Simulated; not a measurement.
# Ta_Sn (−1) in a 72-atom cell of SnO2 (P4_2/mnm), part 2 of 2

Aim: the structure, spin and electronic states of Ta_Sn in SnO2 (P4_2/mnm) with charge −1. The model is a cell of 72 host atoms with 1 Sn taken out and 1 Ta put in.

Plane-wave PAW DFT, r2SCAN; relaxation and single points of a defect supercell at fixed charge in a uniform background.

So far: The starting structure; Relaxing the atoms, r2SCAN.

### Step 2. Relaxing the atoms, r2SCAN (continued)

Level of this step: plane-wave PAW DFT, r2SCAN; relaxation of all atoms of a defect supercell at fixed charge in a uniform background; PAW set soft_1.

Step by step:

```
step  energy less that of the first step (eV)  largest force component (eV/Å)
   1                                   0.0000                          2.4859
   2                                  -1.5845                          0.6689
   3                                  -1.8982                          0.0619
   4                                  -1.9006                          0.0085
```

The atoms that moved most (Å, from the sites as typed, ahead of the random displacement, the mean shift of all atoms taken out):

```
atom      dx      dy      dz  length
 O18   0.029   0.027   0.000   0.040
 O71  -0.028  -0.028   0.000   0.040
 O51  -0.014   0.015  -0.010   0.022
 O34   0.014  -0.014  -0.010   0.022
 O28   0.014  -0.014   0.010   0.022
 O45  -0.014   0.014   0.010   0.022
Sn62   0.000   0.000  -0.012   0.012
Sn56   0.000   0.000   0.012   0.012
```

The largest force component ends at 0.0085 eV/Å, within the tolerance of 0.02 eV/Å. The energy fell by 1.90 eV, counted from the randomly displaced start.

Neighbours of Ta68 at the end:

```
atom  distance (Å)
 O18         2.019
 O71         2.019
 O34         2.045
 O28         2.045
 O45         2.045
 O51         2.045
Sn56         3.213
Sn62         3.213
```

### Step 3. Single point on the relaxed structure

The relaxed structure is kept and the sampling changed to a 2×2×2 shifted mesh. This run also reports how far each state near the gap is spread, and the spin density at the nuclei.

The sampling is now a 2×2×2 shifted mesh.

Contents of qm1_M2.point/input.yaml:

```yaml
crystal:
  checkpoint: "../qm1_M2.relax.run"
  host: checkpoint
total_charge: -1
basis:
  ecutwfc: 500
  xc_grid: 2
hamiltonian:
  xc: r2scan
  pseudopotentials: { kind: paw, paw: { folder: soft_1 } }
kpoints:
  mp_grid: { grid: [2, 2, 2], shift: [0.5, 0.5, 0.5] }
magnetization:
  spin_polarized: true
  initial_magnetization: 2
  spin_locking: { lock_magnetization: hard }
scf:
  occupations: { method: fermi_dirac, width: 0.01 }
  max_iter: 100
output:
  forces: true
  eigenvalues: true
  charged_corrections:
    epsilon: [4.6, 4.6, 4.91]
    static_epsilon: [13.48, 13.48, 10.42]
    defect_position: [0.5, 0.5, 0.666667]
  eigenstates: { localisation: true }
  populations: true
  efg: {}
checkpoint:
  read: "../qm1_M2.relax.run"
  write: "../qm1_M2.point.run"
  compress: false
  write_wavefunctions: false
  write_every: 100000
```

On the command line:

```bash
$ dft run input.yaml --threads 4 --pin off --max-ram 15073MiB --backend cpu --events-out ev --progress --plain --runs-dir out
```

Numbers of over 12 decimals in the logs are rounded to 6 here.

The program printed:

```text
[...]
crystal.checkpoint: the structure is that of <dir>, a `relax` run, at its step 4: its result, under r2scan at a charge of -1 e; 72 atoms read, 0 with a starting moment; crystal.structure_sha256 for this input is
Sn, Ta: output.efg is read without spin–orbit coupling, which moves field gradients at and beside such atoms by some per cent and up to a factor of two; PAW files take it under magnetization.noncollinear and magnetization.spin_orbit
[...]
Crystal: 72 atoms, lattice volume = 869.415 Å³
Basis set: ecut = 500 eV, 22119 PW (Γ), exchange–correlation on 144×144×144 points (8 copies of the dense FFT grid, shifted against one another)
Bands: 385, of which v1, the nominal top of the filled ones, is band 312 counted from 1 (311 counted from 0)
Symmetry: 1 space group operations
[...]
k-points: 4 of 8 (time reversal used)
[...]
Stability of the state it starts from, as read at its close in the collinear treatment: not read, because the mixer in use, unlike msr1, does not test its closes by its own steps (another_mixer); its run was given moments
Starting moments: Σ|m| = 2 μB on 72 of 72 sites; this step starts from the density that it was given
[...]
SCF iter   9: F=-176128.102148 eV  HF=-176128.102148 eV  |F-HF|=9.52e-9  |Δ(HF+E_count)|=   1.75e-8  Δρ=5.81e-7 (↑5.81e-7 ↓5.24e-7)  dr2=5.62e-9  dr2_τ=8.49e-11  dr2_m=6.02e-11  M=2.000 μB ∫|m|=2.120 μB  ethr=4.96e-12  ⟨swp⟩=3.0  Hψ=6275  notcnv=0
SCF 1 converged in 9 iterations: F = -176128.102148 eV  dr2 = 5.62e-9
[...]
this state was not tested for a lower state beside it, because the mixer in use, unlike msr1, does not test its closes by its own steps (another_mixer; see scf.mixing.algorithm and scf.lower_state_search)
SCF converged after 9 iterations
Magnetization: 2.0000 μB (313.0000 up, 311.0000 down)
Absolute magnetization: 2.1019 μB (∫|ρ↑−ρ↓|, with the PAW one-centre terms)
[...]
Per-site moments (μB) at R_I (Å): [(0.008984, 0.848518), (0.00886466, 0.846320), (0.00957763, 0.848518), [... 69 left out ...]
Free energy (F): -176128.102148 eV
[...]
Internal energy: -176128.102148 eV  (E = F + TS)
E sigma→0 (E₀):  -176128.102148 eV
Fermi energy:    12.112945 (↑ 12.790076, ↓ 10.368942) eV
[...]
--- Forces (eV/Å), atoms counted from 1 ---
  atom   1  Sn    -0.00287091    -0.00207385    -0.00175875
  atom   2  Sn    -0.00067637    -0.00091075     0.00002141
  [... 15 atoms left out ...]
  atom  18  O     -0.00813927    -0.00235921    -0.00395158
  [... 9 atoms left out ...]
  atom  28  O     -0.00846481     0.00923925    -0.02254241
  [... 5 atoms left out ...]
  atom  34  O     -0.01005029     0.00639497     0.02572359
  atom  35  O      0.01115231     0.00847867     0.01665483
  [... 9 atoms left out ...]
  atom  45  O      0.00964986    -0.00569100    -0.02421518
  [... 5 atoms left out ...]
  atom  51  O      0.00812628    -0.01126612     0.02293284
  [... 4 atoms left out ...]
  atom  56  Sn     0.00067218     0.00246638    -0.02123062
  [... 5 atoms left out ...]
  atom  62  Sn    -0.00226375    -0.00293205     0.02372396
  [... 5 atoms left out ...]
  atom  68  Ta     0.00106917    -0.00087483    -0.00024719
  [... 2 atoms left out ...]
  atom  71  O      0.00429605     0.00455949     0.00587481
  [... 1 atom left out ...]
  max |Σ_I F_I| component: 9.21e-4 eV/Å
--- PAW observables at the nuclei: V_zz in 10²¹ V/m², potentials from the cell's mean, atoms counted from 1 ---
  [... 34 lines on atoms farther from the defect left out ...]
  atom  18  O  V_zz =    -7.125635   η = 0.4549   by run symmetry: allowed
            electrostatic potential = -627.025662 V   contact ρ = 2155.532160 e/Å³   contact ρ_s (e/Å³): all electrons +0.282714, valence +0.275539
  [... 18 lines on atoms farther from the defect left out ...]
  atom  28  O  V_zz =    -6.753125   η = 0.7911   by run symmetry: allowed
[...]
atom  34  O  V_zz =    -6.752973   η = 0.7918   by run symmetry: allowed
[...]
atom  35  O  V_zz =   -10.468144   η = 0.1186   by run symmetry: allowed
[...]
atom  45  O  V_zz =    -6.756406   η = 0.7914   by run symmetry: allowed
[...]
atom  51  O  V_zz =    -6.757892   η = 0.7907   by run symmetry: allowed
[...]
atom  56  Sn V_zz =    +4.976548   η = 0.9666   by run symmetry: allowed
[...]
atom  62  Sn V_zz =    +4.975536   η = 0.9669   by run symmetry: allowed
[...]
atom  68  Ta V_zz =   -20.019215   η = 0.6016   by run symmetry: allowed
[...]
atom  71  O  V_zz =    -7.127740   η = 0.4553   by run symmetry: allowed
[...]
F Makov-Payne    = n/a  (the rows are of the electrons' constant alone; dft place-levels tells what screens the charge)
[...]
--- Band table (eV; the first three rows and the last of 8) ---
[...]
[... further k-points left out ...]
--- Löwdin populations: 72 sites ---
  site symbol       q [e]    m [muB]
     0     Sn     12.1739     0.0287
     1     Sn     12.1746     0.0286
  [... 15 atoms left out ...]
    17      O      6.8103     0.0025
  [... 9 atoms left out ...]
    27      O      6.8074    -0.0030
  [... 5 atoms left out ...]
    33      O      6.8074    -0.0030
    34      O      6.8686     0.0096
  [... 9 atoms left out ...]
    44      O      6.8074    -0.0030
  [... 5 atoms left out ...]
    50      O      6.8074    -0.0030
  [... 4 atoms left out ...]
    55     Sn     12.2072     0.0794
  [... 5 atoms left out ...]
    61     Sn     12.2071     0.0794
  [... 5 atoms left out ...]
    67     Ta     11.4131     0.8078
  [... 2 atoms left out ...]
    70      O      6.8103     0.0025
  [... 1 atom left out ...]
  spilling = 0.005007 (of n_electrons = 624.000000)
```

Wall time 5.9 min (4 threads of Arm Neoverse V2, shared host); peak memory 8.1 GiB.

Under r2SCAN at a 2×2×2 shifted mesh the largest force component on this structure is 0.03 eV/Å.

From eigenstates.tsv, first k-point; energies on the run's zero. The participation number counts the atoms that a state is spread over, of 72; bands count from 0.

```
spin  band  energy (eV)  occupation  participation  largest share on  share
down   305        8.367        1.00           34.7               O72   0.05
down   306        8.372        1.00           38.6               O24   0.04
down   307        8.456        1.00           32.5               O12   0.06
down   308        8.467        1.00           34.1               O53   0.05
down   309        8.480        1.00           45.2               O33   0.03
down   310        8.803        1.00           48.6               O27   0.02
down   311       11.934        0.00           68.6               Sn1   0.02
down   312       13.360        0.00           33.9              Ta68   0.11
down   313       13.362        0.00           48.5              Sn26   0.04
down   314       13.598        0.00           43.4              Ta68   0.08
down   315       13.974        0.00           10.3              Ta68   0.29
  up   307        8.437        1.00           33.4               O12   0.06
  up   308        8.447        1.00           34.2               O53   0.05
  up   309        8.461        1.00           47.3               O33   0.03
  up   310        8.784        1.00           48.7               O27   0.02
  up   311       11.871        1.00           69.0               Sn1   0.02
  up   312       12.250        1.00            3.2              Ta68   0.55
  up   313       13.303        0.00           48.5              Sn20   0.04
  up   314       13.483        0.00           26.3              Ta68   0.16
  up   315       13.530        0.00           46.0              Ta68   0.05
  up   316       13.834        0.00           14.1              Ta68   0.24
  up   317       14.039        0.00           42.5              Ta68   0.09
```

Under r2SCAN at the first k-point of a 2×2×2 shifted mesh, the highest filled state is spin up, spread over 3 of 72 atoms, and the lowest empty one, 0.32 eV below it, is spin down, spread over 69 of 72 atoms.

Valence electrons by atom (Löwdin), nearest atoms first, with the excess over far atoms of the same element, which can also hold differences between inequivalent host sites (the log counts sites from 0):

```
atom  distance from the centre (Å)  electrons  excess
Ta68                          0.01     11.413       -
 O18                          2.01      6.810  -0.059
 O71                          2.02      6.810  -0.059
 O28                          2.04      6.807  -0.062
 O45                          2.04      6.807  -0.062
 O34                          2.05      6.807  -0.062
 O51                          2.05      6.807  -0.062
Sn62                          3.21     12.207   0.033
```

The largest moments in the atoms' spheres: Ta68 0.34, Sn56 0.02, Sn62 0.02, O22 0.02, O39 0.02, O12 0.02 μB.

Contact couplings A = (2/3) μ0 ge μB gN μN ρs / (2S h), for each element's most abundant magnetic isotope:

```
atom  isotope  distance from the centre (Å)  contact spin density (e/Å³)  A (MHz)
Sn56    119Sn                          3.22                         15.3  -1905.8
Sn62    119Sn                          3.21                         15.3  -1905.3
Sn31    119Sn                          3.71                         7.53   -934.9
Sn25    119Sn                          3.71                         7.53   -934.8
Sn43    119Sn                          3.72                         7.53   -934.6
Sn49    119Sn                          3.72                         7.53   -934.5
 Sn2    119Sn                          7.45                         6.18   -767.9
 Sn8    119Sn                          7.44                         6.18   -767.7
Sn55    119Sn                          5.87                         6.10   -757.0
 Sn1    119Sn                          5.86                         6.10   -757.0
```

### Step 4. Summary of results

```yaml
charge: −1
total_moment: 2.00 μB, locked in the input
energy_over_the_lowest_state_of_this_charge_uncorrected: 0.39 eV
energy_gained_in_the_first_finished_relaxation_of_this_state_as_set_up: 1.90 eV, from the randomly displaced start
largest_displacement_from_the_ideal_sites: 0.04 Å
neighbours_of_ta68: O 2.02, O 2.02, O 2.05, O 2.05, O 2.05, O 2.05 Å
move_of_ta68_off_its_site: 0.00 Å
highest_filled_state_at_the_first_k_point: spin up, spread over 3 of 72 atoms
lowest_empty_state_at_the_first_k_point: 0.32 eV below it, spin down, spread over 69 of 72 atoms
largest_contact_hyperfine_coupling: -1906 MHz (119Sn, Sn56)
```

**Reading.** At charge −1 the cell relaxes by 1.90 eV from its start (a figure that depends in part on that start) in its first finished relaxation; after the last one (r2SCAN) atoms stand up to 0.04 Å from the ideal sites; at the first k-point the highest filled state is spread over 3 of 72 atoms and the lowest empty one lies 0.32 eV below it. Another run of this charge, with another spin or start, lies 0.39 eV lower under r2SCAN at a 2×2×2 shifted mesh, so this is not the ground state. The energy fell by 1.901 eV from the randomly displaced start; against the sites as typed, O18 ends farthest off, by 0.04 Å, once the mean shift is taken out. Limits: r2SCAN makes the gap too small and tends to spread out bound carriers; spin–orbit coupling, which can matter with heavy atoms, is left out.

[Logs are printed without paths, hosts, clocks, repeated set-up lines and the standing remarks that a program may print on its own settings, such as how far it seeks lower states.]

[Hosts, paths, dates, database ids (printed as entryN), source tags and the programs' standing remarks are cut or masked in the printed files.]

[A defect's name tells the site on which it was built; relaxed atoms can leave that site.]

[For some hosts the program warned that the k-mesh of the response run may be too coarse for force constants and the static dielectric constant; such warnings are not shown here.]
